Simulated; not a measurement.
# BiPO4 (P2_1/m): a band-gap study from r2SCAN to G0W0 at the band limit, part 2 of 2

Wanted: the gap of BiPO4 (P2_1/m) by functionals, hybrids and G0W0, carried to the basis limit, with what remains uncertain.

Density functionals, hybrids, G0W0, plane waves, PAW. Known limits of the many-body steps: not at the basis limit; no spin-orbit coupling.

So far. Step 5 (HSE06+SOC): The gap stands −0.64 eV against HSE06. Step 6 (G0W0, 4×4×4 mesh, 542 empty bands, screening to 130 eV …): The gap on the mesh goes from 4.51 eV to 5.71 eV, a correction of +1.20 eV. Between the two edge states, bare exchange in place of the xc potential would open the gap by 7.83 eV, and correlation takes back 6.64 eV.

In doubt: masses and optical values from hybrid runs of this build are listed as unsure (step 9), which bears on the screening that GW takes from such a start.

### 7. G0W0, 4×4×4 mesh, 1114 empty bands, screening to 210 eV, hard PAW files

Level of this step: G0W0 on r2SCAN, plane waves, PAW.

Another rung: the empty bands reach about as high as the screening cutoff, so the two stay in balance.

File input.yaml:

```yaml
crystal:
  lattice:
    - [4.709, 0.0, 0.0]
    - [0.0, 7.073, 0.0]
    - [-0.5294454425, 0.0, 4.8421409029]
  atoms:
    - { symbol: Bi, position: [0.1651386475, 0.75, 0.1373473353] }
    - { symbol: Bi, position: [0.8348613525, 0.25, 0.8626526647] }
    - { symbol: P, position: [0.3076936841, 0.25, 0.3743770465] }
    - { symbol: P, position: [0.6923063159, 0.75, 0.6256229535] }
    - { symbol: O, position: [0.2364312772, 0.25, 0.6771670798] }
    - { symbol: O, position: [0.7635687228, 0.75, 0.3228329202] }
    - { symbol: O, position: [0.3654192407, 0.75, 0.6056673869] }
    - { symbol: O, position: [0.6345807593, 0.25, 0.3943326131] }
    - { symbol: O, position: [0.175100341, 0.4203599195, 0.2096468278] }
    - { symbol: O, position: [0.824899659, 0.9203599195, 0.7903531722] }
    - { symbol: O, position: [0.824899659, 0.5796400805, 0.7903531722] }
    - { symbol: O, position: [0.175100341, 0.0796400805, 0.2096468278] }
kpoints:
  mp_grid: { grid: [4, 4, 4] }
hamiltonian:
  xc: r2scan
  pseudopotentials: { kind: paw, source: dft }
scf:
  occupations: { method: fixed }
gw:
  n_empty_bands: 1114
  ecut_chi: 210.0
  qp_bands: [v4, c4]
  qp_kpoints: band_edges
  screening: { model: contour_deformation }
```

Started as:

```bash
dft run input.yaml --threads 16 --pin off --max-ram 82944MiB --backend cuda --events-out ev --progress --plain --runs-dir out --devices 1 --max-vram 78GiB
```

Numbers of over 12 decimals in the logs are rounded to 6 here.

Output:

```text
GPUs: using 1 of 1 available (devices: 1).
[...]
Crystal: 12 atoms, lattice volume = 161.276 Å³
Basis set: ecut = 1050 eV, 12457 PW (Γ), exchange–correlation on 240×360×240 points (64 copies of the dense FFT grid, shifted against one another)
Bands: 64, of which v1, the nominal top of the filled ones, is band 52 counted from 1 (51 counted from 0)
Symmetry: 4 space group operations
[...]
k-points: 30 of 64
[...]
SCF iter   1: F=—  HF=-38245.612830 eV  |F-HF|=—  |Δ(HF+E_count)|=         —  Δρ=1.01e-1  dr2=1.42e1  dr2_τ=5.44e0  ethr=3.10e-3  ⟨swp⟩=4.8  Hψ=7439  notcnv=0  defer=284
[...]
SCF iter   9: F=-38242.501020 eV  HF=-38242.501020 eV  |F-HF|=1.09e-8  |Δ(HF+E_count)|=   5.77e-7  Δρ=6.43e-6  dr2=6.34e-8  dr2_τ=1.42e-8  ethr=9.62e-11  ⟨swp⟩=13.0  Hψ=10125  notcnv=0
SCF 1 converged in 9 iterations: F = -38242.501020 eV  dr2 = 6.34e-8
[...]
SCF converged after 9 iterations
[...]
22    56     13.2729   -11.2738    -3.9492   -15.9328  0.8242    13.9872    13.9827  root
    23    49      6.0113   -24.3384     2.7038   -20.7480  0.7913     5.1166     5.1247  root
    23    50      6.0147   -26.4077     4.2893   -21.1458  0.7697     5.0299     5.0420  root
    23    51      6.3659   -26.5341     4.2794   -21.2937  0.7690     5.3931     5.4049  root
    23    52      6.5373   -26.8035     4.3207   -21.5114  0.7712     5.5543     5.5659  root
    23    53     12.3005   -11.0871    -3.7541   -15.5291  0.8287    12.9923    12.9885  root
    23    54     12.5665   -11.2969    -3.7391   -15.7456  0.8252    13.2804    13.2761  root
    23    55     12.8559   -11.6286    -3.8410   -16.1693  0.8256    13.5597    13.5556  root
    23    56     13.0993   -11.1995    -3.9111   -15.8156  0.8256    13.8086    13.8043  root
    24    49      6.0480   -25.6554     3.8489   -20.8498  0.7759     5.0803     5.0914  root
    24    50      6.0830   -26.3071     4.1280   -21.2295  0.7704     5.1220     5.1334  root
    24    51      6.3915   -26.1609     3.9721   -21.2458  0.7739     5.4379     5.4486  root
    24    52      6.5414   -26.3198     3.8039   -21.6180  0.7764     5.6342     5.6434  root
    24    53     11.5247   -10.1890    -3.7079   -14.4919  0.8376    12.1223    12.1197  root
    24    54     11.9536   -10.9052    -3.8083   -15.3775  0.8329    12.6211    12.6177  root
    24    55     12.8219   -11.0272    -3.9652   -15.6678  0.8303    13.5010    13.4973  root
    24    56     13.3053   -11.0159    -3.9742   -15.6927  0.8254    14.0122    14.0078  root
    25    49      6.0243   -26.0691     4.0025   -21.1158  0.7723     5.0622     5.0735  root
    25    50      6.0975   -25.3360     3.5687   -20.8376  0.7791     5.1578     5.1679  root
    25    51      6.3082   -26.3328     4.2085   -21.1439  0.7714     5.3157     5.3278  root
    25    52      6.5419   -26.1430     3.7647   -21.4759  0.7767     5.6302     5.6396  root
    25    53     11.9591   -10.7907    -3.6987   -15.1264  0.8330    12.5991    12.5960  root
    25    54     12.0449   -10.7619    -3.7554   -15.1744  0.8320    12.7053    12.7019  root
    25    55     12.8336   -11.1720    -3.9184   -15.7802  0.8289    13.5274    13.5234  root
[...]
29    49      6.3452   -26.4151     4.2263   -21.2075  0.7720     5.3520     5.3639  root
    29    50      6.3452   -26.4151     4.2263   -21.2075  0.7720     5.3520     5.3639  root
    29    51      6.3873   -25.1724     3.0932   -21.2097  0.7866     5.5099     5.5178  root
    29    52      6.3873   -25.1724     3.0932   -21.2097  0.7866     5.5099     5.5178  root
    29    53     12.3413   -10.8116    -3.7314   -15.1911  0.8318    12.9926    12.9893  root
    29    54     12.3413   -10.8116    -3.7314   -15.1911  0.8318    12.9926    12.9893  root
    29    55     12.7259   -11.3286    -3.8748   -15.9249  0.8262    13.4519    13.4474  root
    29    56     12.7259   -11.3286    -3.8748   -15.9249  0.8262    13.4519    13.4474  root
```

Elapsed: 4.7 min, on 1 × NVIDIA GB200 (shared by 2 runs) with 16 threads of Arm Neoverse V2, shared host; peak memory 17 GiB; 15 min of CPU time.

This step gave:

```
bands summed                                 : 1166
RPA ε∞ on this mesh (eigenvalues)            : 3.350, 3.463, 3.758
plane waves in the screening matrix          : 1121
q-points in the mesh                         : 64
G0W0 gap on the mesh                         : 5.869 eV
k of the valence top                         : 0, -0.5, -0.5
k of the conduction bottom                   : 0, 0, -0.5
starting gap on the mesh                     : 4.513 eV
Z at the valence top                         : 0.7906
Z at the conduction bottom                   : 0.8418
least direct G0W0 gap on the computed points : 6.166 eV
```

Against the run with 4×4×4 mesh, 542 empty bands, screening to 130 eV, hard PAW files, the gap moves by +0.16 eV.

Limits: finite bands, cutoff and mesh; no spin-orbit coupling. v1 is the top filled band, c1 the lowest empty one. The levels before and after the correction (eV, zero at the valence-band top of each column):

```tsv
	conduction bottom	valence top
Kohn-Sham	4.51	0.00
G0W0	5.87	0.00
```

```tsv
	level	occupation	energy (eV)
Kohn-Sham	(0 0 -0.5) v3	2	-0.522
Kohn-Sham	(0 0 -0.5) v2	2	-0.383
Kohn-Sham	(0 0 -0.5) v1	2	-0.265
Kohn-Sham	(0 0 -0.5) c1	0	4.513
Kohn-Sham	(0 0 -0.5) c2	0	5.299
Kohn-Sham	(0 0 -0.5) c3	0	5.984
Kohn-Sham	(0 -0.5 -0.5) v3	2	-0.631
Kohn-Sham	(0 -0.5 -0.5) v2-v1	2	0.000
Kohn-Sham	(0 -0.5 -0.5) c1-c2	0	5.027
Kohn-Sham	(0 -0.5 -0.5) c3	0	5.843
G0W0	(0 0 -0.5) v3	2	-0.680
G0W0	(0 0 -0.5) v2	2	-0.399
G0W0	(0 0 -0.5) v1	2	-0.296
G0W0	(0 0 -0.5) c1	0	5.869
G0W0	(0 0 -0.5) c2	0	6.748
G0W0	(0 0 -0.5) c3	0	7.462
G0W0	(0 -0.5 -0.5) v3	2	-0.789
G0W0	(0 -0.5 -0.5) v2-v1	2	0.000
G0W0	(0 -0.5 -0.5) c1-c2	0	6.472
G0W0	(0 -0.5 -0.5) c3	0	7.307
```

How the two edges are built up, in eV (the quasiparticle level is the starting level plus Σx plus Σc less Vxc):

```tsv
run	edge	start	Σx	Σc	Vxc	Z	QP
594 bands	valence top	6.84	-25.03	3.08	-21.40	0.79	6.29
594 bands	conduction bottom	11.35	-9.87	-3.56	-14.08	0.84	12.00
1166 bands	valence top	6.84	-25.03	2.81	-21.40	0.79	6.02
1166 bands	conduction bottom	11.35	-9.87	-3.67	-14.08	0.84	11.88
```

### 8. G0W0@r2SCAN, 6×4×6 mesh, 542 empty bands, screening to 130 eV, hard PAW files

A second mesh at equal bands and cutoff isolates the sampling error. Bands and cutoff differ from the step before, so it is read against an earlier run that matches them.

Edit input.yaml of step 7 so:

```diff
@@ -19,3 +19,3 @@
 kpoints:
-  mp_grid: { grid: [4, 4, 4] }
+  mp_grid: { grid: [6, 4, 6] }
 hamiltonian:
@@ -26,4 +26,4 @@
 gw:
-  n_empty_bands: 1114
-  ecut_chi: 210.0
+  n_empty_bands: 542
+  ecut_chi: 130.0
   qp_bands: [v4, c4]
```

Output:

```text
GPUs: using 1 of 1 available (devices: 1).
[...]
Crystal: 12 atoms, lattice volume = 161.276 Å³
Basis set: ecut = 1050 eV, 12457 PW (Γ), exchange–correlation on 240×360×240 points (64 copies of the dense FFT grid, shifted against one another)
Bands: 64, of which v1, the nominal top of the filled ones, is band 52 counted from 1 (51 counted from 0)
Symmetry: 4 space group operations
[...]
k-points: 60 of 144
[...]
53    54     11.9661   -10.8066    -3.6376   -15.2329  0.8346    12.7597    12.7548  root
    53    55     12.8466   -11.1618    -3.7910   -15.7878  0.8303    13.6875    13.6816  root
[...]
59    53     12.3413   -10.8127    -3.5883   -15.1911  0.8329    13.1363    13.1314  root
    59    54     12.3413   -10.8127    -3.5883   -15.1911  0.8329    13.1363    13.1314  root
    59    55     12.7259   -11.3343    -3.7134   -15.9249  0.8274    13.6098    13.6031  root
    59    56     12.7259   -11.3343    -3.7134   -15.9249  0.8274    13.6098    13.6031  root
[key lines of the parts left out:]
SCF converged after 9 iterations
```

Run time: 7.5 min. Hardware: 1 × NVIDIA GB200 (shared by 2 runs) with 16 threads; peak memory 13 GiB; 20 min of CPU time.

Numbers from this step:

- bands summed: 594
- RPA ε∞ on this mesh (eigenvalues): 3.361, 3.484, 3.771
- plane waves in the screening matrix: 543
- G0W0 gap on the mesh: 5.701 eV
- k of the valence top: 0, -0.5, -0.5
- k of the conduction bottom: 0, 0, -0.5
- starting gap on the mesh: 4.513 eV
- least direct G0W0 gap on the computed points: 6.007 eV

Against the run with 4×4×4 mesh, 542 empty bands, screening to 130 eV, hard PAW files, the gap moves by −0.008 eV.

### 9. G0W0@HSE06, 4×4×4 mesh, 1114 empty bands, screening to 210 eV, hard PAW files

The same correction from a different start measures what one shot leaves open. Bands and cutoff differ from the step before, so it is read against an earlier run that matches them.

This step: G0W0 on HSE06, plane waves, PAW.

Edit input.yaml of step 8 so:

```diff
@@ -19,5 +19,5 @@
 kpoints:
-  mp_grid: { grid: [6, 4, 6] }
+  mp_grid: { grid: [4, 4, 4] }
 hamiltonian:
-  xc: r2scan
+  xc: hse06
   pseudopotentials: { kind: paw, source: dft }
@@ -26,4 +26,4 @@
 gw:
-  n_empty_bands: 542
-  ecut_chi: 130.0
+  n_empty_bands: 1114
+  ecut_chi: 210.0
   qp_bands: [v4, c4]
```

Output:

```text
GPUs: using 1 of 1 available (devices: 1).
[...]
Crystal: 12 atoms, lattice volume = 161.276 Å³
Basis set: ecut = 930 eV, 10371 PW (Γ)
Bands: 64, of which v1, the nominal top of the filled ones, is band 52 counted from 1 (51 counted from 0)
Symmetry: 4 space group operations
[...]
k-points: 30 of 64
[...]
22    53     12.1498   -10.3380    -3.6243   -14.4590  0.8484    12.6479    12.6464  root
    22    54     12.2253   -10.2871    -3.7054   -14.5070  0.8482    12.7415    12.7399  root
    22    55     13.5300   -11.0334    -3.8447   -15.4469  0.8397    14.1011    14.0989  root
[...]
29    53     12.5792   -10.5182    -3.6605   -14.6939  0.8468    13.0961    13.0945  root
    29    54     12.5792   -10.5182    -3.6605   -14.6939  0.8468    13.0961    13.0945  root
    29    55     12.9871   -11.0733    -3.7684   -15.4144  0.8414    13.5620    13.5598  root
    29    56     12.9871   -11.0733    -3.7684   -15.4144  0.8414    13.5620    13.5598  root
```

It took 11 min on 1 × NVIDIA GB200 (shared by 2 runs) with 16 threads; peak memory 15 GiB.

Numbers from this step:

| Item | Value |
| --- | --- |
| bands summed | 1166 |
| RPA ε∞ on this mesh (eigenvalues) | 3.061, 3.163, 3.418 |
| plane waves in the screening matrix | 1121 |
| G0W0 gap on the mesh | 6.223 eV |
| k of the valence top | 0, -0.5, -0.5 |
| k of the conduction bottom | 0, 0, -0.5 |
| starting gap on the mesh | 5.259 eV |
| least direct G0W0 gap on the computed points | 6.534 eV |

Against the run with 4×4×4 mesh, 1114 empty bands, screening to 210 eV, hard PAW files on r2SCAN, the gap moves by +0.35 eV, while the start moved by +0.75 eV.

### 10. The ladder

Times are wall times on 1 × NVIDIA GB200 (shared by 2 runs) with 16 threads of Arm Neoverse V2, shared host, good to a factor of about two. G0W0 rows are gaps on the mesh, lowered by the amount that the mesh misses the start's edges, a rough step that assumes the same correction there.

```tsv
level	gap (eV)	least direct gap (eV)	time
r2SCAN	4.50	4.77	2.7 s
r2SCAN+SOC	3.86	3.98	7 s
HSE06	5.25	5.55	8.8 s
HSE06+SOC	4.61	4.75	34 s
G0W0@r2SCAN (542 empty bands, hard PAW)	5.70	-	2.7 min
G0W0@r2SCAN (1114 empty bands, hard PAW)	5.86	-	4.7 min
G0W0@r2SCAN (542 empty bands, 6×4×6, hard PAW)	5.69	-	7.5 min
G0W0@HSE06 (1114 empty bands, hard PAW)	6.21	-	11 min
```

### 11. Adding up the best estimate

```tsv
term	eV	running total (eV)
G0W0 on the mesh, top rung	5.869	5.869
to the limit, by a line in one over the bands through the two top rungs	+0.166	6.036
band edges off the mesh (read on other files, so rough)	−0.009	6.026
shift on 6×4×6 less that on 4×4×4	−0.008	6.018
spin-orbit change, from r2SCAN	−0.645	5.374
```

Changes that are not added in, each against a run with equal bands and cutoff:

```tsv
change	eV
start HSE06	+0.35
```

### 12. Summary of results

* r2SCAN gap: 4.50 eV, indirect
* HSE06: 5.25 eV
* G0W0, top rung on the mesh: 5.87 eV
* best estimate, G0W0@r2SCAN with spin-orbit change: 5.37 eV
* GW settings of the top rung: 4×4×4 mesh, 1114 empty bands, screening to 210 eV, hard PAW files
* known limits: one-shot GW, static lattice

In words: The best estimate for G0W0@r2SCAN is 5.37 eV, indirect by r2SCAN+SOC, against 3.86 eV at the start (both with spin-orbit coupling). The limit rests on the two highest rungs, unchecked by another pair. Of the changes left open the largest, +0.35 eV, comes from starting at HSE06. Among the functionals HSE06 comes nearest: −0.77 eV from the estimate without its spin-orbit term (6.02 eV). A spin-orbit term this large, taken from DFT and added afterwards, is rough: it also changes the screening and the orbitals that GW builds on. All runs took 27 min, 97 % of it in G0W0.

[Paths, hosts, dates, memory and timing lines, banners, echoed tables and standing remarks are left out of the program output.]

[Logs are printed without paths, hosts, clocks, repeated set-up lines and the standing remarks that a program may print on its own settings, such as how far it seeks lower states.]

[Runs of the session that timed out or met a known fault of the program may be left out.]

[Cells called generated may have been cut or substituted from an entry of the Crystallography Open Database or the Materials Project.]

[Hosts, paths, dates, database ids (printed as entryN), source tags and the programs' standing remarks are cut or masked in the printed files.]
